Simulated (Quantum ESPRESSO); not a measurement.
# Monolayer T-ZrS2, strain -3 %: surface electronic structure, part 2 of 3

How far below the vacuum do the levels of monolayer T-ZrS2, strain -3 % lie, and where along the normal do they sit?

Quantum ESPRESSO 7.5; DFT, PBEsol, plane waves, ultrasoft GBRV pseudopotentials, scalar-relativistic.

So far: Set-up; Relaxation.

## Step 3: Self-consistent run

The self-consistent run comes first.

File scf.in:

```
&control
  calculation = 'scf'
  prefix = 'pes'
  outdir = './tmp'
  pseudo_dir = './pp'
  tprnfor = .true.
/
&system
  ibrav = 0
  nat = 3
  ntyp = 2
  ecutwfc = 40.0
  ecutrho = 200.0
  occupations = 'smearing'
  nbnd = 20
  smearing = 'fd'
  degauss = 0.00147
/
&electrons
  conv_thr = 1.8e-08
  mixing_beta = 0.3
  electron_maxstep = 120
  mixing_mode = 'local-TF'
/
ATOMIC_SPECIES
S 32.0600 s_pbesol_v1.4.uspp.F.UPF
Zr 91.2240 zr_pbesol_v1.uspp.F.UPF
CELL_PARAMETERS angstrom
 3.521099110 0.000000000 0.000000000
 -1.760549550 3.049359850 0.000000000
 0.000000000 0.000000000 17.915640980
ATOMIC_POSITIONS crystal
S 0.333333330 0.666666670 0.583427200
Zr 0.000000000 0.000000000 0.500000000
S 0.666666670 0.333333330 0.416572800
K_POINTS automatic
12 12 1 0 0 0
```

Command:

```
> OMP_NUM_THREADS=1 mpirun -n 4 pw.x -nk 4 -in scf.in > scf.out
```

Log:

```text
[banner, memory and clock lines left out]
Program PWSCF v.7.5 starts

          URL

     Message from routine setup:
     using ibrav=0 with symmetry is DISCOURAGED, use correct ibrav instead

     G-vector sticks info

     bravais-lattice index     =            0
     lattice parameter (alat)  =       6.6539  a.u.
     unit-cell volume          =    1298.1231 (a.u.)^3
     number of atoms/cell      =            3
     number of atomic types    =            2
     number of electrons       =        24.00
     number of Kohn-Sham states=           20
     kinetic-energy cutoff     =      40.0000  Ry
     charge density cutoff     =     200.0000  Ry
     scf convergence threshold =      1.8E-08
     mixing beta               =       0.3000
     number of iterations used =            8  local-TF  mixing
     Exchange-correlation= SLA  PW   PSX  PSC
                           (   1   4  10   8   0   0   0)

     celldm(1)=   6.653913  celldm(2)=   0.000000  celldm(3)=   0.000000
     celldm(4)=   0.000000  celldm(5)=   0.000000  celldm(6)=   0.000000

     crystal axes: (cart. coord. in units of alat)
               a(1) = (   1.000000   0.000000   0.000000 )
               a(2) = (  -0.500000   0.866025   0.000000 )
               a(3) = (   0.000000   0.000000   5.088082 )

     reciprocal axes: (cart. coord. in units 2 pi/alat)
               b(1) = (  1.000000  0.577351 -0.000000 )
               b(2) = (  0.000000  1.154701  0.000000 )
               b(3) = (  0.000000 -0.000000  0.196538 )

     PseudoPot. # 1 for S  read from file:
     ./pp/s_pbesol_v1.4.uspp.F.UPF
     Pseudo is Ultrasoft + core correction, Zval =  6.0
     Generated by new atomic code, or converted to UPF format
     Using radial grid of  907 points,  6 beta functions with:
                l(1) =   0
                l(2) =   0
                l(3) =   1
                l(4) =   1
                l(5) =   2
                l(6) =   2
     Q(r) pseudized with  8 coefficients,  rinner =    1.300   1.300   1.300
                                                       1.300   1.300

     PseudoPot. # 2 for Zr read from file:
     ./pp/zr_pbesol_v1.uspp.F.UPF
     Pseudo is Ultrasoft + core correction, Zval = 12.0
     Generated by new atomic code, or converted to UPF format
     Using radial grid of  887 points,  6 beta functions with:
                l(1) =   0
                l(2) =   0
                l(3) =   1
                l(4) =   1
                l(5) =   2
                l(6) =   2
     Q(r) pseudized with  6 coefficients,  rinner =    1.200   1.200   1.200
                                                       1.200   1.200

     atomic species   valence    mass     pseudopotential
     S                 6.00    32.06000     S ( 1.00)
     Zr               12.00    91.22400     Zr( 1.00)

     12 Sym. Ops., with inversion, found

   Cartesian axes

     site n.     atom                  positions (alat units)
         1        S      tau(   1) = (  -0.0000000   0.5773500   2.9685254  )
         2        Zr     tau(   2) = (   0.0000000   0.0000000   2.5440410  )
         3        S      tau(   3) = (   0.5000000   0.2886750   2.1195566  )

     number of k points=    19  Fermi-Dirac smearing, width (Ry)=  0.0015
                       cart. coord. in units 2pi/alat
        k(    1) = (   0.0000000   0.0000000   0.0000000), wk =   0.0138889
        k(    2) = (   0.0000000   0.0962251   0.0000000), wk =   0.0833333
        k(    3) = (   0.0000000   0.1924502   0.0000000), wk =   0.0833333
        k(    4) = (   0.0000000   0.2886753   0.0000000), wk =   0.0833333
        k(    5) = (   0.0000000   0.3849004   0.0000000), wk =   0.0833333
        k(    6) = (   0.0000000   0.4811254   0.0000000), wk =   0.0833333
        k(    7) = (   0.0000000  -0.5773505   0.0000000), wk =   0.0416667
        k(    8) = (   0.0833333   0.1443376   0.0000000), wk =   0.0833333
        k(    9) = (   0.0833333   0.2405627   0.0000000), wk =   0.1666667
        k(   10) = (   0.0833333   0.3367878   0.0000000), wk =   0.1666667
        k(   11) = (   0.0833333   0.4330129   0.0000000), wk =   0.1666667
        k(   12) = (   0.0833333   0.5292380   0.0000000), wk =   0.1666667
        k(   13) = (   0.1666667   0.2886753   0.0000000), wk =   0.0833333
        k(   14) = (   0.1666667   0.3849004   0.0000000), wk =   0.1666667
        k(   15) = (   0.1666667   0.4811254   0.0000000), wk =   0.1666667
        k(   16) = (   0.1666667   0.5773505   0.0000000), wk =   0.0833333
        k(   17) = (   0.2500000   0.4330129   0.0000000), wk =   0.0833333
        k(   18) = (   0.2500000   0.5292380   0.0000000), wk =   0.1666667
        k(   19) = (   0.3333333   0.5773505   0.0000000), wk =   0.0277778

     Dense  grid:    61767 G-vectors     FFT dimensions: (  30,  30, 160)

     Smooth grid:    44495 G-vectors     FFT dimensions: (  27,  27, 144)

     Initial potential from superposition of free atoms

     starting charge      23.9980, renormalised to      24.0000

     negative rho (up, down):  6.132E-02 0.000E+00
     Starting wfcs are   21 randomized atomic wfcs

     per-process dynamical memory:    51.1 Mb

     Self-consistent Calculation

     iteration #  1     ecut=    40.00 Ry     beta= 0.30
     Davidson diagonalization with overlap
     ethr =  1.00E-02,  avg # of iterations =  5.8

     Threshold (ethr) on eigenvalues was too large:
     Diagonalizing with lowered threshold

     Davidson diagonalization with overlap
     ethr =  6.11E-04,  avg # of iterations =  2.4

     negative rho (up, down):  6.118E-02 0.000E+00

     total energy              =    -147.52089055 Ry
     estimated scf accuracy    <       0.15602788 Ry

     iteration #  2     ecut=    40.00 Ry     beta= 0.30
     Davidson diagonalization with overlap
     ethr =  6.50E-04,  avg # of iterations =  1.2

     negative rho (up, down):  6.195E-02 0.000E+00

     total energy              =    -147.48057988 Ry
     estimated scf accuracy    <       0.09479307 Ry

     iteration #  3     ecut=    40.00 Ry     beta= 0.30
     Davidson diagonalization with overlap
     ethr =  3.95E-04,  avg # of iterations =  5.4

     negative rho (up, down):  6.300E-02 0.000E+00

     total energy              =    -147.49395128 Ry
     estimated scf accuracy    <       0.01380006 Ry

     iteration #  4     ecut=    40.00 Ry     beta= 0.30
     Davidson diagonalization with overlap
     ethr =  5.75E-05,  avg # of iterations =  6.7

     negative rho (up, down):  6.430E-02 0.000E+00

     total energy              =    -147.49200067 Ry
     estimated scf accuracy    <       0.00788380 Ry

     iteration #  5     ecut=    40.00 Ry     beta= 0.30
     Davidson diagonalization with overlap
     ethr =  3.28E-05,  avg # of iterations =  4.4

     negative rho (up, down):  6.346E-02 0.000E+00

     total energy              =    -147.49273777 Ry
     estimated scf accuracy    <       0.00177849 Ry

     iteration #  6     ecut=    40.00 Ry     beta= 0.30
     Davidson diagonalization with overlap
     ethr =  7.41E-06,  avg # of iterations =  4.9

     negative rho (up, down):  6.356E-02 0.000E+00

     total energy              =    -147.49255231 Ry
     estimated scf accuracy    <       0.00152774 Ry

     iteration #  7     ecut=    40.00 Ry     beta= 0.30
     Davidson diagonalization with overlap
     ethr =  6.37E-06,  avg # of iterations =  6.1

     negative rho (up, down):  6.441E-02 0.000E+00

     total energy              =    -147.49249911 Ry
     estimated scf accuracy    <       0.00094571 Ry

     iteration #  8     ecut=    40.00 Ry     beta= 0.30
     Davidson diagonalization with overlap
     ethr =  3.94E-06,  avg # of iterations =  5.9

     negative rho (up, down):  6.657E-02 0.000E+00

     total energy              =    -147.49245499 Ry
     estimated scf accuracy    <       0.00035482 Ry

     iteration #  9     ecut=    40.00 Ry     beta= 0.30
     Davidson diagonalization with overlap
     ethr =  1.48E-06,  avg # of iterations =  8.4

     negative rho (up, down):  6.480E-02 0.000E+00

     total energy              =    -147.49252723 Ry
     estimated scf accuracy    <       0.00020133 Ry

     iteration # 10     ecut=    40.00 Ry     beta= 0.30
     Davidson diagonalization with overlap
     ethr =  8.39E-07,  avg # of iterations =  8.0

     negative rho (up, down):  6.439E-02 0.000E+00

     total energy              =    -147.49255788 Ry
     estimated scf accuracy    <       0.00000878 Ry

     iteration # 11     ecut=    40.00 Ry     beta= 0.30
     Davidson diagonalization with overlap
     ethr =  3.66E-08,  avg # of iterations =  4.7

     negative rho (up, down):  6.379E-02 0.000E+00

     total energy              =    -147.49255952 Ry
     estimated scf accuracy    <       0.00000380 Ry

     iteration # 12     ecut=    40.00 Ry     beta= 0.30
     Davidson diagonalization with overlap
     ethr =  1.58E-08,  avg # of iterations =  7.6

     negative rho (up, down):  6.383E-02 0.000E+00

     total energy              =    -147.49256023 Ry
     estimated scf accuracy    <       0.00000036 Ry

     iteration # 13     ecut=    40.00 Ry     beta= 0.30
     Davidson diagonalization with overlap
     ethr =  1.52E-09,  avg # of iterations =  2.1

     negative rho (up, down):  6.384E-02 0.000E+00

     total energy              =    -147.49256027 Ry
     estimated scf accuracy    <       0.00000024 Ry

     iteration # 14     ecut=    40.00 Ry     beta= 0.30
     Davidson diagonalization with overlap
     ethr =  1.00E-09,  avg # of iterations =  2.0

     negative rho (up, down):  6.383E-02 0.000E+00

     End of self-consistent calculation

          k = 0.0000 0.0000 0.0000 (  5565 PWs)   bands (ev):

   -50.1453 -28.3074 -28.0851 -28.0851 -14.3152 -13.1009  -5.7697  -4.1535
    -4.1535  -2.7565  -1.4641  -1.4641   0.1102   0.1102   0.7362   3.7097
     3.7097   3.9816   4.3482   4.7524

          k = 0.0000 0.0962 0.0000 (  5583 PWs)   bands (ev):

   -50.1430 -28.3011 -28.1130 -28.0910 -14.2304 -13.1073  -5.6630  -4.3982
    -4.1081  -2.5205  -2.0225  -1.7090   0.1620   0.4016   0.8704   3.3391
     3.6720   4.1683   4.5263   5.0053

          k = 0.0000 0.1925 0.0000 (  5571 PWs)   bands (ev):

   -50.1368 -28.2841 -28.1883 -28.1071 -13.9949 -13.1229  -5.3732  -4.7791
    -4.0050  -3.0902  -2.2285  -2.1191  -0.0036   0.9390   1.2201   2.9768
     3.6447   4.5974   4.9514   5.4964

          k = 0.0000 0.2887 0.0000 (  5544 PWs)   bands (ev):

   -50.1284 -28.2916 -28.2582 -28.1289 -13.6729 -13.1266  -5.2131  -4.8055
    -4.1288  -3.9354  -2.3982  -2.2727  -0.3141   1.4248   1.6053   3.1619
     3.7507   5.1640   5.5092   6.1167

          k = 0.0000 0.3849 0.0000 (  5542 PWs)   bands (ev):

   -50.1199 -28.3893 -28.2356 -28.1506 -13.4263 -13.0246  -5.5140  -4.8756
    -4.2620  -3.9690  -2.6394  -2.4729  -0.5861   1.8082   2.0038   3.8789
     3.9670   5.5065   5.9161   6.2118

          k = 0.0000 0.4811 0.0000 (  5532 PWs)   bands (ev):

   -50.1137 -28.4602 -28.2181 -28.1664 -13.3729 -12.7939  -6.0324  -4.8184
    -4.0834  -4.0488  -2.9333  -2.4408  -0.7581   2.1025   2.4358   4.1613
     4.7558   4.9201   5.6377   6.8718

          k = 0.0000-0.5774 0.0000 (  5558 PWs)   bands (ev):

   -50.1114 -28.4859 -28.2116 -28.1722 -13.3713 -12.6831  -6.2521  -4.6251
    -4.2372  -4.0859  -2.9416  -2.4176  -0.8234   2.2259   2.6911   4.2360
     4.5161   5.0964   5.7670   6.8402

          k = 0.0833 0.1443 0.0000 (  5565 PWs)   bands (ev):

   -50.1388 -28.2894 -28.1633 -28.1034 -14.0697 -13.1188  -5.4595  -4.6870
    -4.0526  -2.6863  -2.2869  -2.1476   0.3854   0.4343   1.1989   3.1129
     3.5106   4.4765   4.8212   5.3601

          k = 0.0833 0.2406 0.0000 (  5538 PWs)   bands (ev):

[...]
3.4572   4.9544   5.3265   5.9062

          k = 0.0833 0.3368 0.0000 (  5539 PWs)   bands (ev):

[...]
3.8714   5.5692   5.9132   6.4849

          k = 0.0833 0.4330 0.0000 (  5545 PWs)   bands (ev):

[...]
4.5616   5.5909   5.9932   6.4977

          k = 0.0833 0.5292 0.0000 (  5543 PWs)   bands (ev):

[...]
4.9952   5.0823   5.8796   7.2856

          k = 0.1667 0.2887 0.0000 (  5543 PWs)   bands (ev):

[...]
3.7809   5.4783   5.8914   6.4375

          k = 0.1667 0.3849 0.0000 (  5537 PWs)   bands (ev):

[...]
4.4711   6.0890   6.4213   6.7291

          k = 0.1667 0.4811 0.0000 (  5544 PWs)   bands (ev):

[...]
4.9076   5.9509   6.3922   6.9689

          k = 0.1667 0.5774 0.0000 (  5544 PWs)   bands (ev):

   -50.1095 -28.4509 -28.2375 -28.2066 -13.2181 -12.7612  -5.9057  -4.9406
    -4.1009  -3.8937  -3.5382  -2.9938   0.0881   2.0117   2.2226   3.6080
     4.9065   5.7309   6.4737   7.5921

          k = 0.2500 0.4330 0.0000 (  5565 PWs)   bands (ev):

   -50.1114 -28.4088 -28.2541 -28.2111 -13.0997 -12.9819  -5.4496  -5.0800
    -4.1427  -3.9134  -3.8072  -2.8884   0.7084   1.0551   2.4382   3.2685
     4.8460   6.5717   6.6585   6.9340

          k = 0.2500 0.5292 0.0000 (  5544 PWs)   bands (ev):

   -50.1083 -28.4115 -28.2944 -28.2037 -13.0737 -12.8633  -5.5144  -5.0853
    -4.4065  -3.8434  -3.7032  -3.1555   0.7149   1.5258   2.0926   3.5302
     4.6264   6.6705   6.8753   7.3760

          k = 0.3333 0.5774 0.0000 (  5505 PWs)   bands (ev):

   -50.1072 -28.3612 -28.3611 -28.2008 -12.9435 -12.9435  -5.1366  -5.1366
    -4.9414  -3.6582  -3.6582  -3.3777   1.1227   1.5942   1.5942   4.0164
     4.0164   6.9081   7.7437   7.7439

     the Fermi energy is    -1.1487 ev

!    total energy              =    -147.49256028 Ry
     estimated scf accuracy    <       0.00000002 Ry
     smearing contrib. (-TS)   =      -0.00000000 Ry
     internal energy E=F+TS    =    -147.49256028 Ry

     The total energy is F=E-TS. E is the sum of the following terms:
     one-electron contribution =    -652.77194007 Ry
     hartree contribution      =     327.10596947 Ry
     xc contribution           =     -34.46818008 Ry
     ewald contribution        =     212.64159039 Ry

     convergence has been achieved in  14 iterations

     negative rho (up, down):  6.383E-02 0.000E+00

     Forces acting on atoms (cartesian axes, Ry/au):

     atom    1 type  1   force =     0.00000000    0.00000000    0.00236470
     atom    2 type  2   force =     0.00000000    0.00000000    0.00000000
     atom    3 type  1   force =     0.00000000   -0.00000000   -0.00236470

     Total force =     0.003344     Total SCF correction =     0.000270

     XML data file, charge density, pseudopotentials, collected wavefunctions

                                        0.00s GPU  (     496 calls)
```

Run time: 21 s. Hardware: 4 MPI ranks of Intel Xeon Platinum 8375C at 2.90GHz (Ice Lake), shared host; 85 s of CPU time.

This step gave:

- free energy: -2006.7385 eV
- Fermi energy: -1.149 eV
- gap on the k-mesh: 0.6406 eV

## Step 4: Planar potential and vacuum level

pp.x writes the bare plus Hartree potential and average.x takes its planar mean, whose flat part in the vacuum is the vacuum level.

File pp.in:

```
&inputpp
  prefix = 'pes'
  outdir = './tmp'
  filplot = 'v.dat'
  plot_num = 11
/
```

File average.in:

```
1
v.dat
1.0
400
3
3.779
```

Command:

```
> OMP_NUM_THREADS=1 pp.x -in pp.in > pp.out
> OMP_NUM_THREADS=1 average.x < average.in > average.out
```

Log:

```text
[banner, memory and clock lines left out]
Program POST-PROC v.7.5 starts

          URL

     ./tmp/pes.save/

     IMPORTANT: XC functional enforced from input :
     Exchange-correlation= PBESOL
                           (   1   4  10   8   0   0   0)
     Any further DFT definition will be discarded
     Please, verify this is what you really want

     G-vector sticks info

     negative rho (up, down):  6.383E-02 0.000E+00

     Calling punch_plot, plot_num =  11
     Writing data to file  v.dat
     Message from routine chdens:
     namelist plot not found or invalid, exiting
```

Elapsed: 2.9 s, on 1 MPI rank.

Numbers from this step:

| Item | Value |
| --- | --- |
| ionisation potential, upper face | 6.131 eV |
| upper vacuum level less the lowest empty level (Kohn–Sham affinity) | 5.490 eV |
| ionisation potential, lower face | 6.131 eV |

From the valence-band maximum. Planar mean, electrostatic potential against z:

z (Å), planar mean, electrostatic potential (eV) and a bar from the least value:
```
        0        6.1 ##############################
        1        6.1 ##############################
        2        6.1 ##############################
        3        6.1 ##############################
        4        6.1 ##############################
        5        6.1 ##############################
        6        5.7 ##############################
        7       -2.9 ####################
        8       -6.1 #################
        9      -21.8 
       10       -6.9 ################
       11       -1.1 ######################
       12        5.8 ##############################
       13        6.1 ##############################
       14        6.1 ##############################
       15        6.1 ##############################
       16        6.1 ##############################
       17        6.1 ##############################
```

[end of part 2 of 3]

[Logs are printed without paths, hosts, clocks, repeated set-up lines and the standing remarks that a program may print on its own settings, such as how far it seeks lower states.]

[Hosts, paths, dates, database ids (printed as entryN), source tags and the programs' standing remarks are cut or masked in the printed files.]

[Maps of the electrostatic potential energy from the unnamed code leave out the sawtooth potential of an applied field or a dipole correction, so their vacuum need not be flat; work functions include it.]
